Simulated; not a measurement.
Rows from a G0W0 calculation on KMgH3 (Pm-3m) (G0W0 on LDA, plane waves, PAW; 4×4×4 mesh, 194 empty bands, screening to 120 eV, hard PAW files), in eV. Spin-orbit coupling is left out.

```tsv
row	k	band	start	Σx	Σc at the solution	Vxc
A	(-0.500, -0.500, -0.500)	c1	5.011	-5.875	-3.475	-10.206
B	(0.000, 0.000, -0.500)	v1	2.953	-14.319	1.907	-11.031
C	(0.000, 0.000, -0.500)	c1	8.014	-4.738	-4.109	-9.956
D	(0.000, 0.000, -0.500)	v2	0.079	-14.322	2.767	-10.275
E	(-0.500, -0.500, -0.500)	v1	0.794	-14.570	2.604	-10.616
F	(-0.500, -0.500, -0.500)	c2	8.310	-4.448	-3.998	-9.283
```

**Question.** Work out each quasiparticle level and how far it moved.

The quasiparticle equation reads E = start + Σx + Σc(E) − Vxc.

```tsv
row	E (eV)	shift (eV)
A	5.867	+0.856
B	1.572	−1.381
C	9.124	+1.109
D	-1.202	−1.280
E	-0.556	−1.350
F	9.148	+0.837
```

The gap over the computed points goes from 2.06 eV to 4.29 eV.

Limits: not at the basis limit; coarse k mesh.

The run (G0W0, LDA, KMgH3, 5 atoms, k-mesh 4×4×4, cutoff 800 eV, 194 empty bands, screening cutoff 120 eV, contour deformation) took 14 s on 1 × NVIDIA H100 80GB HBM3 (shared by up to 6 runs) with 3 threads of AMD EPYC 7R13 (Zen 3), shared host.

[Paths, hosts, dates, memory and timing lines, banners, echoed tables and standing remarks are left out of the program output.]

[Logs are printed without paths, hosts, clocks, repeated set-up lines and the standing remarks that a program may print on its own settings, such as how far it seeks lower states.]

[Runs of the session that timed out or met a known fault of the program may be left out.]

[Cells called generated may have been cut or substituted from an entry of the Crystallography Open Database or the Materials Project.]

[Hosts, paths, dates, database ids (printed as entryN), source tags and the programs' standing remarks are cut or masked in the printed files.]
